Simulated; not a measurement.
## The vacancy V_O in ZnO (P6_3mc) at charge −1

Wanted: the geometry of V_O at charge −1 in ZnO (P6_3mc), and the states that it brings. We take a cell of 72 host atoms with 1 O taken out.

Method: plane-wave PAW DFT, r2SCAN; relaxation and single points of a defect supercell at fixed charge in a uniform background.

### Step 1. Set-up

The cell holds 71 atoms: 36 Zn and 35 O. Its edges and angles: a = 9.850 Å, b = 9.850 Å, c = 10.581 Å, α = 90.0°, β = 90.0°, γ = 120.0°. It derives from ZnO (space group P6_3mc). Nearest the centre at fractional (0.556, 0.444, 0.440): Zn30 at 2.00 Å, Zn61 at 2.00 Å, Zn37 at 2.00 Å, Zn33 at 2.01 Å, O28 at 3.25 Å, O59 at 3.25 Å, O35 at 3.25 Å, O32 at 3.25 Å. The cell carries charge −1.

As a file:

```xyz
71
Lattice="9.8503 0.0000 0.0000 -4.9251 8.5306 0.0000 0.0000 0.0000 10.5808" Properties=species:S:1:pos:R:3 pbc="T T T"
Zn    1.6417    0.9478    2.6474
Zn    0.0000    1.8957    0.0022
O     1.6417    0.9478    4.6550
O     0.0000    1.8957    2.0098
Zn    1.6417    0.9478    7.9378
Zn    0.0000    1.8957    5.2926
O     1.6417    0.9478    9.9454
O     0.0000    1.8957    7.3002
Zn    0.0000    3.7914    2.6474
Zn   -1.6417    4.7392    0.0022
O     0.0000    3.7914    4.6550
O    -1.6417    4.7392    2.0098
Zn    0.0000    3.7914    7.9378
Zn   -1.6417    4.7392    5.2926
O     0.0000    3.7914    9.9454
O    -1.6417    4.7392    7.3002
Zn   -1.6417    6.6349    2.6474
Zn   -3.2834    7.5827    0.0022
O    -1.6417    6.6349    4.6550
O    -3.2834    7.5827    2.0098
Zn   -1.6417    6.6349    7.9378
Zn   -3.2834    7.5827    5.2926
O    -1.6417    6.6349    9.9454
O    -3.2834    7.5827    7.3002
Zn    4.9251    0.9478    2.6474
Zn    3.2834    1.8957    0.0022
O     4.9251    0.9478    4.6550
O     3.2834    1.8957    2.0098
Zn    4.9251    0.9478    7.9378
Zn    3.2834    1.8957    5.2926
O     4.9251    0.9478    9.9454
O     3.2834    1.8957    7.3002
Zn    3.2834    3.7914    2.6474
Zn    1.6417    4.7392    0.0022
O     1.6417    4.7392    2.0098
Zn    3.2834    3.7914    7.9378
Zn    1.6417    4.7392    5.2926
O     3.2834    3.7914    9.9454
O     1.6417    4.7392    7.3002
Zn    1.6417    6.6349    2.6474
Zn    0.0000    7.5827    0.0022
O     1.6417    6.6349    4.6550
O     0.0000    7.5827    2.0098
Zn    1.6417    6.6349    7.9378
Zn    0.0000    7.5827    5.2926
O     1.6417    6.6349    9.9454
O     0.0000    7.5827    7.3002
Zn    8.2085    0.9478    2.6474
Zn    6.5668    1.8957    0.0022
O     8.2085    0.9478    4.6550
O     6.5668    1.8957    2.0098
Zn    8.2085    0.9478    7.9378
Zn    6.5668    1.8957    5.2926
O     8.2085    0.9478    9.9454
O     6.5668    1.8957    7.3002
Zn    6.5668    3.7914    2.6474
Zn    4.9251    4.7392    0.0022
O     6.5668    3.7914    4.6550
O     4.9251    4.7392    2.0098
Zn    6.5668    3.7914    7.9378
Zn    4.9251    4.7392    5.2926
O     6.5668    3.7914    9.9454
O     4.9251    4.7392    7.3002
Zn    4.9251    6.6349    2.6474
Zn    3.2834    7.5827    0.0022
O     4.9251    6.6349    4.6550
O     3.2834    7.5827    2.0098
Zn    4.9251    6.6349    7.9378
Zn    3.2834    7.5827    5.2926
O     4.9251    6.6349    9.9454
O     3.2834    7.5827    7.3002
```

Screening for the image-charge correction: ε∞ = (5.30, 5.30, 5.34), ε0 = (10.07, 10.07, 10.93), from a response run on this crystal (DFPT, PBEsol) at that run's own cell.

The relaxed host is scaled by +1.5 % along all axes; the dielectric constants are those of the unstrained host.

The cell's shortest repeat is 9.9 Å.

The run is spin-polarised, with the moment locked to 1 μB.

### Step 2. Relaxing the atoms, r2SCAN

Random displacements of about 0.05 Å break the site symmetry at the start, so that the relaxation can reach a distorted minimum if there is one. Forces are taken at one point at (¼, ¼, ¼). The cell holds 1 electron more than the neutral one, with a uniform background that keeps it neutral on the whole. The electron count is odd, so at least one spin is unpaired; this run locks the moment at 1 μB.

Input file qm1_M1.relax/input.yaml:

```yaml
crystal:
  lattice:
    - [3.28341893, 0.0, 0.0]
    - [-1.64170946, 2.8435242, 0.0]
    - [0.0, 0.0, 5.29039163]
  atoms:
    - { symbol: Zn, position: [0.66666667, 0.33333333, 0.50041752] }
    - { symbol: Zn, position: [0.33333333, 0.66666667, 0.00041752] }
    - { symbol: O, position: [0.66666667, 0.33333333, 0.87989248] }
    - { symbol: O, position: [0.33333333, 0.66666667, 0.37989248] }
  supercell: [3, 3, 2]
  defects: [{ vacancy: 34 }]
total_charge: -1
basis:
  ecutwfc: 500
  xc_grid: 2
hamiltonian:
  xc: r2scan
  pseudopotentials: { kind: paw, paw: { folder: soft_1 } }
kpoints:
  mp_grid: { grid: [1, 1, 1], shift: [0.25, 0.25, 0.25] }
magnetization:
  spin_polarized: true
  initial_magnetization: 1
  spin_locking: { lock_magnetization: hard }
scf:
  occupations: { method: fixed }
  max_iter: 80
output:
  forces: true
  charged_corrections: { epsilon: [5.3, 5.3, 5.34], static_epsilon: [10.07, 10.07, 10.93] }
relax:
  f_tol: 0.02
  max_steps: 80
  random_displacement: { amplitude: 0.05, seed: 8434 }
checkpoint:
  write: "../qm1_M1.relax.run"
  compress: false
  write_wavefunctions: true
  write_every: 100000
```

Started as:

```bash
dft run input.yaml --threads 4 --pin off --max-ram 15073MiB --backend cpu --events-out ev --progress --plain --runs-dir out
```

Numbers of over 12 decimals in the logs are rounded to 6 here.

Log:

```text
[... repeated set-up lines and file paths are left out, and long positions are rounded to six places ...]
Warning: This run holds its total moment fixed (magnetization.spin_locking.lock_magnetization: hard) and mixes its density by anderson or broyden (scf.mixing.algorithm, typed or taken by auto). [...]
Engine: dft, aarch64-unknown-linux-gnu
Pseudopotentials: kind: paw
Pseudopotential: Zn, paw, valence charge 12, recommended cutoff 500 eV (meta_gga), soft_1/Zn.paw
Pseudopotential: O, paw, valence charge 6, recommended cutoff 500 eV (meta_gga), soft_1/O.paw
Functional definition: r2SCAN
  parameter k0 = 0.174
  parameter k1 = 0.065
  parameter a1 = 4.9479
  exchange = r2scan_x(k0 = k0, k1 = k1, a1 = a1)
  correlation = r2scan_c
Crystal: 71 atoms, lattice volume = 889.086 Å³
Basis set: ecut = 500 eV, 22617 PW (Γ), exchange–correlation on 144×144×160 points (8 copies of the dense FFT grid, shifted against one another)
Bands: 393, of which v1, the nominal top of the filled ones, is band 322 counted from 1 (321 counted from 0)
Symmetry: 1 space group operations
k-points: 1
Non-local potential: Zn, projectors of the file, l = 0: 2, l = 1: 2, l = 2: 3, l = 3: 1
Non-local potential: O, projectors of the file, l = 0: 2, l = 1: 2, l = 2: 1
PAW form: soft (Blöchl's): semilocal exchange-correlation on the pseudo side does not see the compensation charge
PAW frozen core: Zn, regenerated for the run's functional (the file was generated under x = pbe(κ = 0.804, μ = 0.219515), c = pbe(β = 0.066725))
PAW frozen core: O, regenerated for the run's functional (the file was generated under x = pbe(κ = 0.804, μ = 0.219515), c = pbe(β = 0.066725))
PAW one-centre angular grid: Zn, 590 points (default); XC on 160 Gauss nodes
PAW one-centre angular grid: O, 302 points (default); XC on 160 Gauss nodes
Initial density: superposition of atomic densities (chi_scale 0.1, normalization cell, long waves kept (reshape's long-wave potential 0.42 eV rms))
Starting moments: Σ|m| = 1 μB on 71 of 71 sites
Initial wavefunctions: pseudopotential atomic-orbital guess
Functional: x = r2scan, c = r2scan; τ floored in thin density (d = 2e-4 eV/Å³)
SCF iter   1: F=—  HF=-139651.682173 eV  |F-HF|=—  |Δ(HF+E_count)|=         —  Δρ=5.80e-2 (↑5.57e-2 ↓5.80e-2)  dr2=6.19e1  dr2_τ=2.79e-1  dr2_m=1.79e-2  M=1.000 μB ∫|m|=1.002 μB  β_m=1.20  ethr=3.10e-3  ⟨swp⟩=5.0  Hψ=2878  notcnv=0  defer=138
preconditioner: auto → Resta (q_TF=auto, 2.585 Å⁻¹)  ε∞=5.8  [insulator: Δε(μ)=0.487 eV  Ē_g=14.359 eV  n_scr=242 (ndim 8)  ℏωp=31.6 eV  f_vac=0.001  ε∞_Penn≈5.8]
spin=Collinear: Resta preconditioning applied to the charge; magnetization (m = ρ↑ − ρ↓) channel mixes plain (no charge-response kernel on spin).
SCF iter   2: F=—  HF=-139639.142288 eV  |F-HF|=—  |Δ(HF+E_count)|=    1.25e1  Δρ=3.00e-2 (↑3.00e-2 ↓2.97e-2)  dr2=1.99e1  dr2_τ=8.87e-2  dr2_m=7.50e-4  M=1.000 μB ∫|m|=1.050 μB  β_m=1.20  ethr=3.10e-3  ⟨swp⟩=2.0  Hψ=1444  notcnv=0  defer=132  κ⁻¹=1.0e0(r=1)
SCF iter   3: F=—  HF=-139637.102214 eV  |F-HF|=—  |Δ(HF+E_count)|=    2.04e0  Δρ=8.45e-3 (↑8.33e-3 ↓8.45e-3)  dr2=2.85e0  dr2_τ=1.35e-2  dr2_m=1.31e-3  M=1.000 μB ∫|m|=1.064 μB  β_m=1.20  ethr=3.10e-3  ⟨swp⟩=3.0  Hψ=1226  notcnv=0  defer=137  κ⁻¹=1.6e-2(r=2)
SCF iter   4: F=—  HF=-139636.742604 eV  |F-HF|=—  |Δ(HF+E_count)|=   3.60e-1  Δρ=3.66e-3 (↑3.47e-3 ↓3.66e-3)  dr2=3.67e-1  dr2_τ=4.60e-3  dr2_m=2.43e-3  M=1.000 μB ∫|m|=1.057 μB  β_m=1.20  ethr=4.43e-4  ⟨swp⟩=2.0  Hψ=1362  notcnv=0  defer=139  κ⁻¹=6.6e-3(r=3)
SCF iter   5: F=—  HF=-139636.966516 eV  |F-HF|=—  |Δ(HF+E_count)|=   2.24e-1  Δρ=3.44e-3 (↑3.44e-3 ↓3.36e-3)  dr2=1.90e-1  dr2_τ=1.22e-3  dr2_m=6.96e-5  M=1.000 μB ∫|m|=1.061 μB  β_m=1.20  ethr=5.70e-5  ⟨swp⟩=2.5  Hψ=1336  notcnv=0  defer=139  κ⁻¹=6.6e-4(r=4)
SCF iter   6: F=—  HF=-139637.024472 eV  |F-HF|=—  |Δ(HF+E_count)|=   5.80e-2  Δρ=7.60e-4 (↑5.93e-4 ↓7.60e-4)  dr2=1.62e-2  dr2_τ=1.75e-4  dr2_m=6.32e-4  M=1.000 μB ∫|m|=1.061 μB  β_m=1.20  ethr=2.95e-5  ⟨swp⟩=4.0  Hψ=1304  notcnv=0  defer=139  κ⁻¹=2.8e-4(r=5)
SCF iter   7: F=—  HF=-139637.010366 eV  |F-HF|=—  |Δ(HF+E_count)|=   1.41e-2  Δρ=4.78e-4 (↑4.60e-4 ↓4.78e-4)  dr2=2.89e-3  dr2_τ=3.16e-5  dr2_m=2.41e-5  M=1.000 μB ∫|m|=1.061 μB  β_m=1.20  ethr=2.52e-6  ⟨swp⟩=2.0  Hψ=1021  notcnv=0  defer=139  κ⁻¹=5.4e-5(r=6)
SCF iter   8: F=—  HF=-139637.021030 eV  |F-HF|=—  |Δ(HF+E_count)|=   1.07e-2  Δρ=3.38e-4 (↑3.38e-4 ↓3.27e-4)  dr2=1.20e-3  dr2_τ=1.17e-5  dr2_m=5.70e-6  M=1.000 μB ∫|m|=1.061 μB  β_m=1.20  ethr=4.49e-7  ⟨swp⟩=2.0  Hψ=1363  notcnv=0  defer=139  κ⁻¹=1.3e-5(r=7)
SCF iter   9: F=—  HF=-139637.028959 eV  |F-HF|=—  |Δ(HF+E_count)|=   7.93e-3  Δρ=2.16e-4 (↑2.16e-4 ↓2.06e-4)  dr2=7.96e-4  dr2_τ=2.36e-6  dr2_m=4.15e-7  M=1.000 μB ∫|m|=1.061 μB  β_m=1.20  ethr=1.86e-7  ⟨swp⟩=2.0  Hψ=1301  notcnv=0  defer=139  κ⁻¹=1.3e-6(r=8)
SCF iter  10: F=—  HF=-139637.028614 eV  |F-HF|=—  |Δ(HF+E_count)|=   3.45e-4  Δρ=8.85e-5 (↑8.64e-5 ↓8.85e-5)  dr2=1.93e-4  dr2_τ=1.09e-6  dr2_m=4.61e-8  M=1.000 μB ∫|m|=1.061 μB  β_m=1.20  ethr=1.24e-7  ⟨swp⟩=2.0  Hψ=656  notcnv=0  defer=139  κ⁻¹=6.4e-7(r=8)
SCF iter  11: F=—  HF=-139637.028482 eV  |F-HF|=—  |Δ(HF+E_count)|=   1.32e-4  Δρ=3.58e-5 (↑3.22e-5 ↓3.58e-5)  dr2=2.41e-5  dr2_τ=3.49e-7  dr2_m=4.04e-7  M=1.000 μB ∫|m|=1.061 μB  β_m=1.20  ethr=2.99e-8  ⟨swp⟩=2.0  Hψ=1227  notcnv=0  defer=139  κ⁻¹=3.4e-6(r=8)
SCF iter  12: F=—  HF=-139637.028492 eV  |F-HF|=—  |Δ(HF+E_count)|=   1.07e-5  Δρ=2.01e-5 (↑2.01e-5 ↓1.73e-5)  dr2=5.24e-6  dr2_τ=3.29e-8  dr2_m=8.06e-8  M=1.000 μB ∫|m|=1.061 μB  β_m=1.20  ethr=1.56e-9  ⟨swp⟩=4.0  Hψ=2082  notcnv=0  κ⁻¹=7.5e-6(r=8)
SCF iter  13: F=-139637.028494 eV  HF=-139637.028492 eV  |F-HF|=2.14e-6  |Δ(HF+E_count)|=   4.16e-7  Δρ=8.55e-6 (↑8.22e-6 ↓8.55e-6)  dr2=1.06e-6  dr2_τ=1.74e-8  dr2_m=4.77e-9  M=1.000 μB ∫|m|=1.061 μB  ethr=8.15e-10  ⟨swp⟩=3.0  Hψ=2010  notcnv=0
SCF 1 converged in 13 iterations: F = -139637.028494 eV  dr2 = 1.06e-6
  greatest PAW one-centre occupation: 0.987 electrons in one spin orbital (limit 2), on the Zn atom at site 29 (counted from 0), in its partial waves of l = 2
relax step   1: F+E_penalty+E_count = -139637.02849414 eV  Δ(F+E_penalty+E_count) = +0.000e0 eV  max|allowed force component| = 9.761e-1 eV/Å  Δτ_max = 0.0000 Å  (13 SCF iters, dr2 threshold 1.00e-5 eV, accepted)
[... the SCF cycles and remarks between the steps are left out from here to the last step ...]
relax step   2: F+E_penalty+E_count = -139637.66156342 eV  Δ(F+E_penalty+E_count) = -6.331e-1 eV  max|allowed force component| = 6.246e-1 eV/Å  Δτ_max = 0.1047 Å  (8 SCF iters, dr2 threshold 5.96e-5 eV, accepted)
[...]
SCF iter   3: F=—  HF=-139638.080509 eV  |F-HF|=—  |Δ(HF+E_count)|=   1.21e-5  Δρ=1.01e-4 (↑9.93e-5 ↓1.01e-4)  dr2=1.47e-4  dr2_τ=1.42e-6  dr2_m=2.83e-8  M=1.000 μB ∫|m|=1.060 μB  β_m=1.20  ethr=6.08e-8  ⟨swp⟩=2.0  Hψ=657  notcnv=0  defer=132  κ⁻¹=3.0e-2(r=2)
SCF iter   4: F=—  HF=-139638.080521 eV  |F-HF|=—  |Δ(HF+E_count)|=   1.15e-5  Δρ=1.40e-5 (↑1.40e-5 ↓1.39e-5)  dr2=7.56e-6  dr2_τ=6.23e-8  dr2_m=2.18e-8  M=1.000 μB ∫|m|=1.060 μB  β_m=1.20  ethr=2.29e-8  ⟨swp⟩=2.0  Hψ=1227  notcnv=0  defer=132  κ⁻¹=1.5e-3(r=3)
SCF iter   5: F=—  HF=-139638.081230 eV  |F-HF|=—  |Δ(HF+E_count)|=   7.09e-4  Δρ=8.89e-6 (↑8.89e-6 ↓8.85e-6)  dr2=3.84e-6  dr2_τ=2.35e-8  dr2_m=3.96e-9  M=1.000 μB ∫|m|=1.060 μB  β_m=1.20  ethr=1.18e-9  ⟨swp⟩=2.0  Hψ=657  notcnv=0  defer=132  κ⁻¹=4.1e-4(r=4)
SCF iter   6: F=—  HF=-139638.081231 eV  |F-HF|=—  |Δ(HF+E_count)|=   9.72e-7  Δρ=4.93e-6 (↑4.63e-6 ↓4.93e-6)  dr2=1.20e-6  dr2_τ=6.13e-9  dr2_m=5.48e-9  M=1.000 μB ∫|m|=1.060 μB  β_m=1.20  ethr=5.97e-10  ⟨swp⟩=2.0  Hψ=711  notcnv=0  defer=132  κ⁻¹=1.0e-4(r=5)
SCF iter   7: F=—  HF=-139638.081231 eV  |F-HF|=—  |Δ(HF+E_count)|=   3.12e-8  Δρ=1.74e-6 (↑1.68e-6 ↓1.74e-6)  dr2=7.21e-8  dr2_τ=5.80e-10  dr2_m=3.26e-9  M=1.000 μB ∫|m|=1.060 μB  β_m=1.20  ethr=1.56e-11  ⟨swp⟩=2.0  Hψ=2714  notcnv=0  κ⁻¹=2.8e-5(r=6)
SCF iter   8: F=-139638.081231 eV  HF=-139638.081231 eV  |F-HF|=5.93e-8  |Δ(HF+E_count)|=   2.34e-8  Δρ=1.20e-6 (↑1.20e-6 ↓1.15e-6)  dr2=2.52e-8  dr2_τ=2.61e-10  dr2_m=8.78e-11  M=1.000 μB ∫|m|=1.060 μB  ethr=1.12e-11  ⟨swp⟩=3.0  Hψ=2010  notcnv=0
SCF 6 converged in 8 iterations: F = -139638.081231 eV  dr2 = 2.52e-8
relax step   6: F+E_penalty+E_count = -139638.08123123 eV  Δ(F+E_penalty+E_count) = -9.375e-4 eV  max|allowed force component| = 7.767e-3 eV/Å  Δτ_max = 0.0054 Å  (8 SCF iters, accepted)
NSCF: frozen V_eff on 1 k-points
the band table was solved once a step of the walk had ended and its energy, with any forces and stress, was formed, with the checks that follow a solve (3006 applications of the Hamiltonian). They found nothing against the state; [...]
iter 1 solved again at ethr=3.93e-12 eV; its pass at ethr=3.10e-3 eV (dr2=2.53e-8 eV) is discarded
SCF iter   1: F=—  HF=-139638.081231 eV  |F-HF|=—  |Δ(HF+E_count)|=         —  Δρ=1.19e-6 (↑1.19e-6 ↓1.15e-6)  dr2=2.52e-8  dr2_τ=2.60e-10  dr2_m=8.78e-11  M=1.000 μB ∫|m|=1.060 μB  β_m=1.20  ethr=3.93e-12  ⟨swp⟩=2.0  Hψ=2823  notcnv=0
SCF iter   2: F=-139638.081231 eV  HF=-139638.081231 eV  |F-HF|=3.12e-8  |Δ(HF+E_count)|=   3.18e-8  Δρ=8.92e-7 (↑8.84e-7 ↓8.92e-7)  dr2=1.60e-8  dr2_τ=1.45e-10  dr2_m=4.38e-12  M=1.000 μB ∫|m|=1.060 μB  ethr=3.92e-12  ⟨swp⟩=2.0  Hψ=1437  notcnv=0
SCF 7 converged in 2 iterations: F = -139638.081231 eV  dr2 = 1.60e-8
NSCF: frozen V_eff on 1 k-points
the band table was solved once a step of the walk had ended and its energy, with any forces and stress, was formed, with the checks that follow a solve (2208 applications of the Hamiltonian). They found nothing against the state; [...]
SCF converged after 2 iterations
Stability not checked: this state was not tested for a lower state beside it, because the mixer in use, unlike msr1, does not test its closes by its own steps (another_mixer; see scf.mixing.algorithm and scf.lower_state_search)
Magnetization: 1.0000 μB (322.0000 up, 321.0000 down)
Absolute magnetization: 1.0747 μB (∫|ρ↑−ρ↓|, with the PAW one-centre terms)
Spin contamination: 0.0004 ħ² per cell (⟨S²⟩ above its minimum at these occupations)
Per-site moments (μB) at R_I (Å): [(0.00279584, 0.826996), (0.00227452, 0.825731), (0.00657231, 0.824680), [... 68 left out ...]
Free energy (F): -139638.081231 eV
Harris-Foulkes:  -139638.081231 eV  (|F-HF|=3.12e-8)
Internal energy: -139638.081231 eV  (E = F + TS)
E sigma→0 (E₀):  -139638.081231 eV
Fermi energy:    8.659932 (↑ 8.659932, ↓ 6.561059) eV
--- Per-component energies (eV) ---
  E_band       = 476.857097
  E_kinetic    = 11123.278550
  E_local      = -81046.995942  (includes V_loc(G=0)·N_el)
  E_nonlocal   = 31748.192218
  E_hartree    = 30554.747769
  E_xc         = -4963.799076
  E_vxc        = -5371.186505  (∫ρ·V_xc dr)
  E_paw        = -74829.005649  (= ΣΔE_a)
  E_vpaw       = -17403.204630  (= ΣTr[D̂ρ^β])
  E_aug_tail   = 0.011903  (compensation charges beyond the density's cutoff)
  E_vtau       = 317.267221  (kinetic-family band-sum trace: ∫τ·v_τ [+ j·A + Jᵃ·Aᵃ] dr)
  E_ewald      = -52216.818859
  E_core_change = -7.692147  (= ΣΔE_core)
  E_smearing   = -0.000000  (= −TS)
  E_closure    = 0.000000  (closes the sum)
  E_deformation_potential = -13.400707  (in the stress; not in F)
  Σ components = -139638.081231   (vs F -139638.081231, Δ=0.00e0)
--- Forces (eV/Å), atoms counted from 1 ---
  atom   1  Zn    -0.00126665    -0.00041296    -0.00012888
  atom   2  Zn     0.00041877    -0.00008813    -0.00044211
  [... 25 atoms left out ...]
  atom  28  O     -0.00039851     0.00101895    -0.00080001
  [... 1 atom left out ...]
  atom  30  Zn     0.00030074    -0.00166803     0.00206914
  [... 1 atom left out ...]
  atom  32  O     -0.00039091     0.00015509    -0.00068098
  atom  33  Zn    -0.00142385     0.00088673     0.00161368
  [... 1 atom left out ...]
  atom  35  O     -0.00050001     0.00049550    -0.00197245
  [... 1 atom left out ...]
  atom  37  Zn     0.00267827    -0.00263718    -0.00090864
  [... 1 atom left out ...]
  atom  39  O     -0.00126890     0.00113456     0.00054328
  [... 19 atoms left out ...]
  atom  59  O     -0.00094008    -0.00058294     0.00071818
  [... 1 atom left out ...]
  atom  61  Zn     0.00776613     0.00480667     0.00313669
  [... 1 atom left out ...]
  atom  63  O     -0.00081683    -0.00043170    -0.00357645
  [... 8 atoms left out ...]
  max |Σ_I F_I| component: 2.25e-2 eV/Å
--- Charged-cell corrections in eV (Makov–Payne, q = -1.000 e, ε = [10.070, 10.070, 10.930]) ---
  F (periodic)     = -139638.081231  (uncorrected; the corrections below are reported, never added to it)
  E_corr1          = +0.206218  (monopole, q²α_M/2ε̄L, of the cell on which ε is isotropic)
  F Makov-Payne    = -139637.875013  (F + E_corr1; no measured alignment; for a localised charge, not one spread in a band: unchecked)
  no potential alignment in this run, which stands beside a crystal: run the host's input off dft write-host-input, and read the two finished runs by dft place-levels (neither reads a slab, a wire or a sheet, whose cell leaves a vacuum)
--- Band table (eV) ---
  k-point 0 ↑: bands = ["-12.4492", "-12.3440", "-12.3258", "-12.2892", [... 385 left out ...] "16.6617", "16.7454", "16.8201", "16.8268"]
  k-point 0 ↓: bands = ["-12.4279", "-12.3228", "-12.3037", "-12.2681", [... 385 left out ...] "16.6957", "16.7762", "16.8488", "16.8559"]
--- Relaxed structure (6 steps of the walk, 6 accepted, 0 SCFs on fresh bases) ---
  F+E_penalty+E_count = -139638.08123123 eV   max|allowed force component| = 7.767e-3 eV/Å
  atoms:
    - { symbol: Zn, position: [0.222146, 0.110952, 0.250702] }
    - { symbol: Zn, position: [0.111406, 0.222265, -0.000822] }
    [... 25 atoms left out ...]
    - { symbol: O, position: [0.446322, 0.225936, 0.192693] }
    [... 1 atom left out ...]
    - { symbol: Zn, position: [0.452249, 0.239844, 0.492976] }
    [... 1 atom left out ...]
    - { symbol: O, position: [0.445711, 0.224616, 0.684659] }
    - { symbol: Zn, position: [0.553643, 0.442891, 0.270492] }
    [... 1 atom left out ...]
    - { symbol: O, position: [0.446316, 0.553530, 0.193064] }
    [... 1 atom left out ...]
    - { symbol: Zn, position: [0.454172, 0.546962, 0.494363] }
    [... 1 atom left out ...]
    - { symbol: O, position: [0.445316, 0.554555, 0.685680] }
    [... 19 atoms left out ...]
    - { symbol: O, position: [0.771838, 0.552561, 0.193501] }
    [... 1 atom left out ...]
    - { symbol: Zn, position: [0.760770, 0.548562, 0.495168] }
    [... 1 atom left out ...]
    - { symbol: O, position: [0.775868, 0.554447, 0.686346] }
    [... 8 atoms left out ...]
```

It took 6.8 min on 4 threads of Arm Neoverse V2, shared host; peak memory 5.2 GiB.

Relaxation path:

| step | energy less that of the first step (eV) | largest force component (eV/Å) |
| --- | --- | --- |
| 1 | 0.0000 | 0.9761 |
| 2 | -0.6331 | 0.6246 |
| 3 | -1.0438 | 0.1772 |
| 4 | -1.0504 | 0.0957 |
| 5 | -1.0518 | 0.0330 |
| 6 | -1.0527 | 0.0078 |

The atoms that moved most (Å, from the sites as typed, ahead of the random displacement, the mean shift of all atoms taken out):

```
atom      dx      dy      dz  length
Zn33  -0.010  -0.013   0.217   0.218
Zn37   0.139  -0.073  -0.059   0.168
Zn30  -0.009   0.150  -0.074   0.168
Zn61  -0.132  -0.059  -0.051   0.154
 O59  -0.043  -0.025   0.040   0.064
 O32   0.002   0.021  -0.053   0.057
 O35   0.029  -0.017   0.036   0.049
 O39   0.014  -0.008  -0.043   0.046
```

The largest force component ends at 0.0078 eV/Å, within the tolerance of 0.02 eV/Å. The energy fell by 1.05 eV, counted from the randomly displaced start.

The atoms nearest to the centre after the run:

| atom | distance (Å) |
| --- | --- |
| Zn33 | 1.793 |
| Zn37 | 1.832 |
| Zn30 | 1.833 |
| Zn61 | 1.846 |
| O59 | 3.194 |
| O32 | 3.197 |
| O35 | 3.208 |
| O39 | 3.208 |
| O28 | 3.212 |
| O63 | 3.214 |
| O58 | 3.249 |
| O11 | 3.251 |
| O27 | 3.253 |
| O42 | 3.254 |
| O66 | 3.257 |
| O3 | 3.258 |

[end of part 1 of 2]

[Logs are printed without paths, hosts, clocks, repeated set-up lines and the standing remarks that a program may print on its own settings, such as how far it seeks lower states.]

[Hosts, paths, dates, database ids (printed as entryN), source tags and the programs' standing remarks are cut or masked in the printed files.]

[A defect's name tells the site on which it was built; relaxed atoms can leave that site.]

[For some hosts the program warned that the k-mesh of the response run may be too coarse for force constants and the static dielectric constant; such warnings are not shown here.]
